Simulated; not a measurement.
An input for the program (InS (Pnnm)):

```yaml
crystal:
  lattice:
    - [4.443, 0.0, 0.0]
    - [0.0, 10.642, 0.0]
    - [0.0, 0.0, 3.94]
  atoms:
    - { symbol: In, position: [0.125, 0.121, 0.0] }
    - { symbol: In, position: [0.875, 0.879, 0.0] }
    - { symbol: In, position: [0.625, 0.379, 0.5] }
    - { symbol: In, position: [0.375, 0.621, 0.5] }
    - { symbol: S, position: [0.995, 0.355, 0.0] }
    - { symbol: S, position: [0.005, 0.645, 0.0] }
    - { symbol: S, position: [0.495, 0.145, 0.5] }
    - { symbol: S, position: [0.505, 0.855, 0.5] }
kpoints:
  mp_grid: { grid: [4, 2, 4] }
hamiltonian:
  xc: lda
scf:
  occupations: { method: fixed }
gw:
  n_empty_bands: 474
  ecut_chi: 108
  qp_bands: [v2, c2]
  qp_kpoints: band_edges
  screening: { model: contour_deformation }
```

The database entry behind the starting cell differs from later determinations by our own check (old, unrefined inner coordinates), so it need not match the best structure at ambient conditions.

```sh
dft run input.yaml --threads 3 --pin off --max-ram 92160MiB --backend cuda --events-out ev --progress --plain --runs-dir out --devices 1 --max-vram 13GiB  # rebuilt from the run's record
```

Question: Estimate wall time and host memory on 1 × NVIDIA H100 80GB HBM3 (shared by 6 runs) with 3 threads of AMD EPYC 7R13 (Zen 3), shared host.

It took 28 s; on shared hardware allow 14 s to 56 s. Peak host memory was 2.3 GiB. The sizes that set the cost: 3645 plane waves a state, 18 irreducible k points, 512 bands summed, 475 plane waves in the screening and 7 SCF cycles.

The screening grows as filled bands × empty bands × pairs of k points, times the square of the screening basis for the matrix.

[Paths, hosts, dates, memory and timing lines, banners, echoed tables and standing remarks are left out of the program output.]

[Logs are printed without paths, hosts, clocks, repeated set-up lines and the standing remarks that a program may print on its own settings, such as how far it seeks lower states.]

[Runs of the session that timed out or met a known fault of the program may be left out.]

[Cells called generated may have been cut or substituted from an entry of the Crystallography Open Database or the Materials Project.]

[Hosts, paths, dates, database ids (printed as entryN), source tags and the programs' standing remarks are cut or masked in the printed files.]
